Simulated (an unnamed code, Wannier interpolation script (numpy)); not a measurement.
# LiHg: cost and accuracy of the Hall conductivities, part 2 of 2

Aim: repeat the whole chain for LiHg with tighter settings, and see what each step buys.

unnamed code; PBE, plane waves, spinors with spin–orbit coupling; Wannier interpolation.

So far. Step 8 (The state with spin–orbit coupling, the unnamed code): Against the run before, the free energy moves by -12 meV an atom.

The database entry behind the starting cell differs from later determinations by our own check (0.1 to 0.3 % short, probably kX units), so it need not match the best structure at ambient conditions.

### Step 9. Overlaps and projections

Level of this step: PBE plane-wave DFT on spinors with spin-orbit coupling, PAW potentials; Wannier functions (unnamed code).

The Wannier step is made anew for this run.

Trial orbitals: Li 2s, Li 2p, Hg 6s, Hg 6p and Hg 5d (26 spinor functions). The windows are counted from the Fermi energy of the run before: outer to 36.5 eV above it, frozen to 4.0 eV.

Contents of input.yaml:

```yaml
crystal:
  lattice:
    - [3.287, 0.0, 0.0]
    - [0.0, 3.287, 0.0]
    - [0.0, 0.0, 3.287]
  atoms:
    - { symbol: Li, position: [0.0, 0.0, 0.0] }
    - { symbol: Hg, position: [0.5, 0.5, 0.5] }
kpoints:
  mp_grid: { grid: [8, 8, 8] }
scf:
  occupations: { method: fermi_dirac, width: 0.05 }
  n_extra_bands: 15
  max_iter: 120
hamiltonian:
  xc: pbe
magnetization:
  noncollinear: true
  spin_orbit: true
checkpoint:
  read: ck
output:
  wannier:
    kmesh: [5, 5, 5]
    projections:
      - { species: Li, l: s, shell: 2 }
      - { species: Li, l: p, shell: 2 }
      - { species: Hg, l: s, shell: 6 }
      - { species: Hg, l: p, shell: 6 }
      - { species: Hg, l: d, shell: 5 }
    seedname: w
    disentanglement:
      window: [2.61, 47.62]
      frozen_window: [2.61, 15.06]
      conv_tol: 1.0e-07
      mix: 1.0
    minimise: true
    conv_tol: 1.0e-05
    max_iter: 1500
    write_tb: true
```

Started as:

```
dft run input.yaml --threads 4 --pin off --max-ram 9216MiB --backend cpu --events-out ev --progress --plain --runs-dir out
```

Numbers of over 12 decimals in the logs are rounded to 6 here.

Log:

```text
[...]
Crystal: 2 atoms, lattice volume = 35.514 Å³
Basis set: ecut = 420 eV, 739 PW (Γ)
Bands: 38, of which v1, the nominal top of the filled ones, is band 23 counted from 1 (22 counted from 0)
Symmetry: 48 space group operations + 48 with time reversal
[...]
k-points: 35 of 512
Projection manifold: j_resolved (fully-relativistic pseudo-atomic orbitals)
[...]
k-point 0: bands = [... 19 lower, 4.6830, 5.2919, 5.2919, 15.5770, 15.5770, 16.7197, 16.7197, 16.7197, ... 11 higher]
  k-point 1: bands = [... 19 lower, 4.6750, 5.2450, 5.2450, 14.7917, 14.7917, 16.4281, 16.4281, 17.0518, ... 11 higher]
  k-point 2: bands = [... 19 lower, 4.8123, 5.1537, 5.1537, 12.4915, 12.4915, 17.2203, 17.2203, 17.9955, ... 11 higher]
  k-point 34: bands = [... 19 lower, 5.3285, 12.3860, 12.3860, 12.5149, 12.5149, 14.1695, 14.1695, 14.1695, ... 11 higher]
[...]
[key lines of the parts left out:]
SCF converged after 2 iterations
Magnetization: |M| = 0.0000 μB,  M = (+0.0000, +0.0000, +0.0000) μB
Free energy (F): -14059.556183 eV
Fermi energy:    11.062704 eV
```

Wall time 9.9 s (4 threads of Intel Xeon Platinum 8488C (Sapphire Rapids), shared host); peak memory 0.78 GiB; 28 s of CPU time.

Numbers from this step:

```
gauge-invariant spread                         : 21.20 Å²
total spread                                   : 27.22 Å²
line searches of the spread                    : 76
subspace iterations                            : 67
mean miss of frozen states between mesh points : 0.02102 eV
```

The run warns that some states missed the solver's threshold; the test on the path below shows whether that reached the model.

### Step 10. Sums over the zone

The script again builds its own model from the overlaps and sums it.

Contents of berry.in:

```
seed = w
model = projections
fermi_energy = 11.06270
temperature = 100
threads = 4
electrons = 13
meshes = 30 30 30  65 65 65  95 95 95
reduce_mesh = true
outer_window = 2.61 46.40
frozen_window = 2.61 15.06
subspace_iterations = 15
spread_steps = 150
start = atomic
l_leaves_out = 2 4  # p shells of the metals
broadening = 0.2
bands_file = bands.tsv
path = 0 0 0  0 0.5 0  0.5 0.5 0  0 0 0  0.5 0.5 0.5  0 0.5 0
check_window = 1.5
```

Started as:

```
python berry.py berry.in
```

Log:

```text
Wannier interpolation of Berry-phase quantities

 bands 72, functions 26, k-points 125 (5 5 5), neighbours 6
 states in the outer window: 54 to 60; frozen: 12 to 18
 subspace: Omega_I = 20.8978 A^2 after 15 iterations; least singular value of the projections 8.74e-02; spread descent 47 steps; share on the trial orbitals 0.9863
 total spread 34.1283 A^2
   n      centre (A)                     spread (A^2)
   1    0.0000    0.0000    0.0000     1.6459
   2    0.0000    0.0000    0.0000     1.6459
   3    0.0000    0.0000    0.0000     1.4206
   4    0.0000    0.0000    0.0000     1.4206
   5    0.0000    0.0000    0.0000     1.4207
   6    0.0000    0.0000    0.0000     1.4207
[...]
sums are averaged over 96 operations of the point group (48 with time reversal)
 Fermi level of the model for 13 electrons at 100 K: 11.1132 eV (+50 meV from the typed one)

 bands on the path within 1.5 eV of the Fermi level: miss against the run's own, r.m.s. 81.3 meV, largest 171 meV (174 levels)
 model ready after 8 s

 anomalous Hall conductivity at the Fermi level (S/cm)
   mesh            T = 0: yz          zx          xy    |  T: yz          zx          xy       seconds   points summed
   30   30   30          0.0         0.0         0.0  |         0.0         0.0         0.0       9.0     27000
   65   65   65          0.0         0.0         0.0  |         0.0         0.0         0.0       3.6     10500
   95   95   95          0.0         0.0         0.0  |         0.0         0.0         0.0       9.2     27500
 mesh 30 30 30: spin Hall z:xy x:yz y:zx     340.2     340.2     340.2; orbital    -170.4    -170.4    -170.4; Nernst   0.000   0.000   0.000
 mesh 65 65 65: spin Hall z:xy x:yz y:zx     337.4     337.4     337.4; orbital    -170.8    -170.8    -170.8; Nernst   0.000   0.000   0.000
 mesh 95 95 95: spin Hall z:xy x:yz y:zx     338.2     338.2     338.2; orbital    -170.7    -170.7    -170.7; Nernst   0.000   0.000   0.000
 largest part removed by the averaging on the shifted mesh 30 30 30 (noise of model and mesh): ahc 0, shc 5, ohc 2

 at the Fermi level, T = 100 K: states below 13.000, density of states 0.690 /eV a cell
[...]
plasma energies xx yy zz (eV):    7.675    7.675    7.675
[...]
spin Hall conductivity ((hbar/e) S/cm); rows current, columns field
   x         0.0        0.0        0.0
             0.0        0.0      338.2
             0.0     -338.2        0.0
   y         0.0        0.0     -338.2
             0.0        0.0        0.0
           338.2        0.0        0.0
   z         0.0      338.2        0.0
          -338.2        0.0        0.0
             0.0        0.0        0.0
 orbital (atom-centred) Hall conductivity ((hbar/e) S/cm); rows current, columns field
   x         0.0        0.0        0.0
             0.0        0.0     -170.7
             0.0      170.7        0.0
   y         0.0        0.0      170.7
             0.0        0.0        0.0
          -170.7        0.0        0.0
   z         0.0     -170.7        0.0
           170.7        0.0        0.0
             0.0        0.0        0.0
[...]
done after 30 s
```

The job ended after 31 s (4 threads; peak memory 0.37 GiB).

The model misses the run's bands near the Fermi energy by more than 50 meV r.m.s. or 400 meV, so its sums are not taken as properties.

This step gave:

```
least singular value of the projections            : 0.08745
miss along the path near the Fermi energy, r.m.s.  : 0.08128 eV
miss along the path near the Fermi energy, largest : 0.1712 eV
```

### Step 11. Results

* comparison: none obtained

**Reading.** Fewer than two runs gave values that stand (420 eV, SCF 5×5×5, Wannier 4×4×4: the model missed its limits, 420 eV, SCF 6×6×6, Wannier 4×4×4: the model missed its limits and 420 eV, SCF 8×8×8, Wannier 5×5×5: the model missed its limits), so the series gives no comparison.

[Logs and program files are shortened in this print: banners, set-up blocks, solver, clock and traceback lines can be left out without a mark of their own.]

[Logs are printed without paths, hosts, clocks, repeated set-up lines and the standing remarks that a program may print on its own settings, such as how far it seeks lower states.]

[Hosts, paths, dates, database ids (printed as entryN), source tags and the programs' standing remarks are cut or masked in the printed files.]

[Where a cell is said to come from a database of computed structures, the database is the Materials Project.]

[Lattice constants of own cells that a recipe calls measured were typed without a cited source.]
